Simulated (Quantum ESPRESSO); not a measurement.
# Bands by layer and vacuum level of trilayer T-ZrS2, part 5 of 5

Wanted: the bands by layer, the work function or ionisation potential, and valence spectra of trilayer T-ZrS2.

Quantum ESPRESSO 7.5; DFT, PBEsol, plane waves, ultrasoft GBRV pseudopotentials, scalar-relativistic (the session's first sound run).

So far, gap on the k-mesh (eV): step 2 (relaxing the atoms) 0.895; step 3 (self-consistent run) 0.864; step 6 (with spin–orbit coupling: self-consistent run) 0.853.

### 7. With spin–orbit coupling: planar potential

Level of this step: DFT, PBEsol, plane waves, norm-conserving PseudoDojo pseudopotentials, with spin-orbit coupling (Quantum ESPRESSO).

pp.x writes the bare plus Hartree potential and average.x takes its planar mean, whose flat part in the vacuum is the vacuum level.

pp.in

```
&inputpp
  prefix = 'pes'
  outdir = './tmp'
  filplot = 'v.dat'
  plot_num = 11
/
```

average.in

```
1
v.dat
1.0
400
3
3.779
```

Started as:

```console
$ OMP_NUM_THREADS=1 pp.x -in pp.in > pp.out
$ OMP_NUM_THREADS=1 average.x < average.in > average.out
```

Log:

```text
[banner, memory and clock lines left out]
Program POST-PROC v.7.5 starts

          URL

     ./tmp/pes.save/

     IMPORTANT: XC functional enforced from input :
     Exchange-correlation= PBESOL
                           (   1   4  10   8   0   0   0)
     Any further DFT definition will be discarded
     Please, verify this is what you really want

     G-vector sticks info

     Calling punch_plot, plot_num =  11
     Writing data to file  v.dat
     Message from routine chdens:
     namelist plot not found or invalid, exiting
```

Elapsed: 3.1 s, on 1 MPI rank of Intel Xeon Platinum 8488C (Sapphire Rapids), shared host.

This step gave:

```
ionisation potential, upper face                                    : 6.267 eV
upper vacuum level less the lowest empty level (Kohn–Sham affinity) : 5.414 eV
ionisation potential, lower face                                    : 6.267 eV
```

The planar mean, electrostatic potential oscillates, so the rows of the table below give means over windows of 1 Å about each position, cut where the curve ends. Its maxima inside the range that stand out by 2 % of the span (Å: eV): 8.4: -5.79, 10.1: -5.85, 12.1: 5.11, 14.0: -5.83, 15.6: -5.83, 17.5: 5.11, 19.5: -5.85, 21.2: -5.79. Its minima: 7.8: -9.63, 9.3: -20.6, 10.7: -9.71, 13.4: -9.70, 14.8: -20.6, 16.2: -9.70, 19.0: -9.71, 20.4: -20.6, 21.8: -9.63.

From the valence-band maximum. Planar mean, electrostatic potential against z; means over each step:

```
z (Å)  planar mean, electrostatic potential (eV)
    0                                       6.27
    1                                       6.27
    2                                       6.27
    3                                       6.27
    4                                       6.27
    5                                       6.26
    6                                       6.09
    7                                       2.19
    8                                      -7.73
    9                                      -14.9
   10                                      -8.98
   11                                      -4.76
   12                                       4.51
   13                                      -3.88
   14                                      -8.46
   15                                      -15.6
   16                                      -7.81
   17                                       1.23
   18                                       2.85
   19                                      -7.63
   20                                      -13.7
   21                                      -9.82
   22                                      -5.70
   23                                       4.97
   24                                       6.21
   25                                       6.26
   26                                       6.27
   27                                       6.27
   28                                       6.27
   29                                       6.27
```

### 8. With spin–orbit coupling

Spin–orbit coupling splits and shifts levels of heavy atoms, so the bands are solved again with spinors.

bands.in

```
&control
  calculation = 'bands'
  prefix = 'pes'
  outdir = './tmp'
  pseudo_dir = './pp'
  verbosity = 'high'
/
&system
  ibrav = 0
  nat = 9
  ntyp = 2
  ecutwfc = 66.0
  ecutrho = 264.0
  occupations = 'smearing'
  nbnd = 96
  smearing = 'fd'
  degauss = 0.00147
  noncolin = .true.
  lspinorb = .true.
/
&electrons
  conv_thr = 5.4e-08
  mixing_beta = 0.3
  electron_maxstep = 120
  mixing_mode = 'local-TF'
  diago_full_acc = .true.
/
ATOMIC_SPECIES
S 32.0600 S.upf
Zr 91.2240 Zr.upf
CELL_PARAMETERS angstrom
 3.629999010 0.000000000 0.000000000
 -1.814999510 3.143669900 0.000000000
 0.000000000 0.000000000 29.615640980
ATOMIC_POSITIONS crystal
S 0.333333330 0.666666670 0.735893160
Zr 0.000000000 0.000000000 0.687253600
S 0.666666670 0.333333330 0.638602420
S 0.333333330 0.666666670 0.548648160
Zr 0.000000000 0.000000000 0.500000000
S 0.666666670 0.333333330 0.451351840
S 0.333333330 0.666666670 0.361397580
Zr 0.000000000 0.000000000 0.312746400
S 0.666666670 0.333333330 0.264106840
K_POINTS crystal
61
 0.33333333 0.33333333 0.00000000 1
 0.31666667 0.31666667 0.00000000 1
 0.30000000 0.30000000 0.00000000 1
 0.28333333 0.28333333 0.00000000 1
 0.26666667 0.26666667 0.00000000 1
 0.25000000 0.25000000 0.00000000 1
 ! [... 53 more points ...]
 0.34166667 0.31666667 0.00000000 1
 0.33333333 0.33333333 0.00000000 1
```

Started as:

```console
$ OMP_NUM_THREADS=1 mpirun -n 4 pw.x -nk 4 -in bands.in > bands.out
```

Log:

```text
[banner, memory and clock lines left out]
Program PWSCF v.7.5 starts

          URL

     Atomic positions and unit cell read from directory:
     ./tmp/pes.save/

     Message from routine setup:
     using ibrav=0 with symmetry is DISCOURAGED, use correct ibrav instead

     G-vector sticks info

     bravais-lattice index     =            0
     lattice parameter (alat)  =       6.8597  a.u.
     unit-cell volume          =    2280.6633 (a.u.)^3
     number of atoms/cell      =            9
     number of atomic types    =            2
     number of electrons       =        72.00
     number of Kohn-Sham states=           96
     kinetic-energy cutoff     =      66.0000  Ry
     charge density cutoff     =     264.0000  Ry
     Exchange-correlation= PBESOL
                           (   1   4  10   8   0   0   0)
     Non magnetic calculation with spin-orbit

     celldm(1)=   6.859704  celldm(2)=   0.000000  celldm(3)=   0.000000
     celldm(4)=   0.000000  celldm(5)=   0.000000  celldm(6)=   0.000000

     crystal axes: (cart. coord. in units of alat)
               a(1) = (   1.000000   0.000000   0.000000 )
               a(2) = (  -0.500000   0.866025   0.000000 )
               a(3) = (   0.000000   0.000000   8.158581 )

     reciprocal axes: (cart. coord. in units 2 pi/alat)
               b(1) = (  1.000000  0.577351 -0.000000 )
               b(2) = (  0.000000  1.154701  0.000000 )
               b(3) = (  0.000000 -0.000000  0.122570 )

     PseudoPot. # 1 for S  read from file:
     ./pp/S.upf
     Pseudo is Norm-conserving + core correction, Zval =  6.0
     Generated using ONCVPSP code by D. R. Hamann
     Using radial grid of 1146 points, 10 beta functions with:
                l(1) =   0
                l(2) =   0
                l(3) =   1
[...]
PseudoPot. # 2 for Zr read from file:
     ./pp/Zr.upf
     Pseudo is Norm-conserving + core correction, Zval = 12.0
     Generated using ONCVPSP code by D. R. Hamann
     Using radial grid of 1604 points, 10 beta functions with:
[...]
l(9) =   2
               l(10) =   2

     atomic species   valence    mass     pseudopotential
     S                 6.00    32.06000     S ( 1.00)
     Zr               12.00    91.22400     Zr( 1.00)

     12 Sym. Ops., with inversion, found

                                    s                        frac. trans.

      isym =  1     identity

 cryst.   s( 1) = (     1          0          0      )
                  (     0          1          0      )
                  (     0          0          1      )

 cart.    s( 1) = (  1.0000000  0.0000000  0.0000000 )
                  (  0.0000000  1.0000000  0.0000000 )
[...]
isym =  2     180 deg rotation - cart. axis [1,0,0]

 cryst.   s( 2) = (     1          0          0      )
[...]
cryst.   s(11) = (     1          1          0      )
[...]
cart.    s(11) = (  0.5000000  0.8660258  0.0000000 )
[...]
isym = 12     inv. 180 deg rotation - cryst. axis [1,1,0]

 cryst.   s(12) = (     0         -1          0      )
[...]
cart.    s(12) = (  0.5000000 -0.8660258  0.0000000 )
                  ( -0.8660250 -0.5000000  0.0000000 )
                  (  0.0000000  0.0000000  1.0000000 )

   Cartesian axes

     site n.     atom                  positions (alat units)
         1        S      tau(   1) = (  -0.0000000   0.5773500   6.0038440  )
         2        Zr     tau(   2) = (   0.0000000   0.0000000   5.6070142  )
         3        S      tau(   3) = (   0.5000000   0.2886750   5.2100896  )
         4        S      tau(   4) = (  -0.0000000   0.5773500   4.4761905  )
         5        Zr     tau(   5) = (   0.0000000   0.0000000   4.0792905  )
[...]
8        Zr     tau(   8) = (   0.0000000   0.0000000   2.5515668  )
[...]
Crystallographic axes

     site n.     atom                  positions (cryst. coord.)
[...]
2        Zr     tau(   2) = (  0.0000000  0.0000000  0.6872536  )
[...]
5        Zr     tau(   5) = (  0.0000000  0.0000000  0.5000000  )
[...]
7        S      tau(   7) = (  0.3333333  0.6666667  0.3613976  )
         8        Zr     tau(   8) = (  0.0000000  0.0000000  0.3127464  )
         9        S      tau(   9) = (  0.6666667  0.3333333  0.2641068  )

     number of k points=    61  Fermi-Dirac smearing, width (Ry)=  0.0015
                       cart. coord. in units 2pi/alat
        k(    1) = (   0.3333333   0.5773505   0.0000000), wk =   0.0163934
        k(    2) = (   0.3166667   0.5484830   0.0000000), wk =   0.0163934
        k(    3) = (   0.3000000   0.5196155   0.0000000), wk =   0.0163934
[...]
cryst. coord.
[...]
k(   60) = (   0.3416667   0.3166667   0.0000000), wk =   0.0163934
        k(   61) = (   0.3333333   0.3333333   0.0000000), wk =   0.0163934

     Dense  grid:   165103 G-vectors     FFT dimensions: (  36,  36, 300)

     Dynamical RAM for                 wfc:      60.50 MB

     Dynamical RAM for     wfc (w. buffer):      60.50 MB

     Dynamical RAM for           str. fact:       5.04 MB

     Dynamical RAM for           local pot:       0.00 MB

     Dynamical RAM for          nlocal pot:      96.42 MB

     Dynamical RAM for                qrad:       6.83 MB

     Dynamical RAM for          rho,v,vnew:      65.83 MB

     Dynamical RAM for           G-vectors:      10.71 MB

     Dynamical RAM for          h,s,v(r/c):       1.69 MB

     Dynamical RAM for          <psi|beta>:       0.90 MB

     Dynamical RAM for                 psi:     121.00 MB

     Dynamical RAM for                hpsi:     121.00 MB

     Dynamical RAM for      wfcinit/wfcrot:      90.96 MB

     The potential is recalculated from file :
     ./tmp/pes.save/charge-density

     Starting wfcs are  108 randomized atomic wfcs

     Band Structure Calculation
     Davidson diagonalization with overlap

     Computing kpt #:     1  of    16 on this pool

     Computing kpt #:     2  of    16 on this pool

     Computing kpt #:     3  of    16 on this pool

[...]
Computing kpt #:    12  of    16 on this pool

     Computing kpt #:    13  of    16 on this pool
```

Elapsed: 17 min, on 4 MPI ranks.

The run was cut off at its time limit.

### 9. What came out

- ionisation potential: 6.28 eV
- electron affinity (Kohn–Sham): 5.41 eV

In words: The valence top of trilayer T-ZrS2 lies 6.28 eV below the vacuum and the lowest empty level 5.41 eV without spin–orbit coupling (6.27 and 5.41 eV with it). The gap on the path is indirect, from a point between K and Γ to M. The in-plane lattice is the parent's, not this functional's own, and band edges are sensitive to such strain. The affinity uses the Kohn–Sham gap, which is too small, so the true affinity is lower and the true ionisation potential usually higher.

[Logs are printed without paths, hosts, clocks, repeated set-up lines and the standing remarks that a program may print on its own settings, such as how far it seeks lower states.]

[Hosts, paths, dates, database ids (printed as entryN), source tags and the programs' standing remarks are cut or masked in the printed files.]

[Maps of the electrostatic potential energy from the unnamed code leave out the sawtooth potential of an applied field or a dipole correction, so their vacuum need not be flat; work functions include it.]
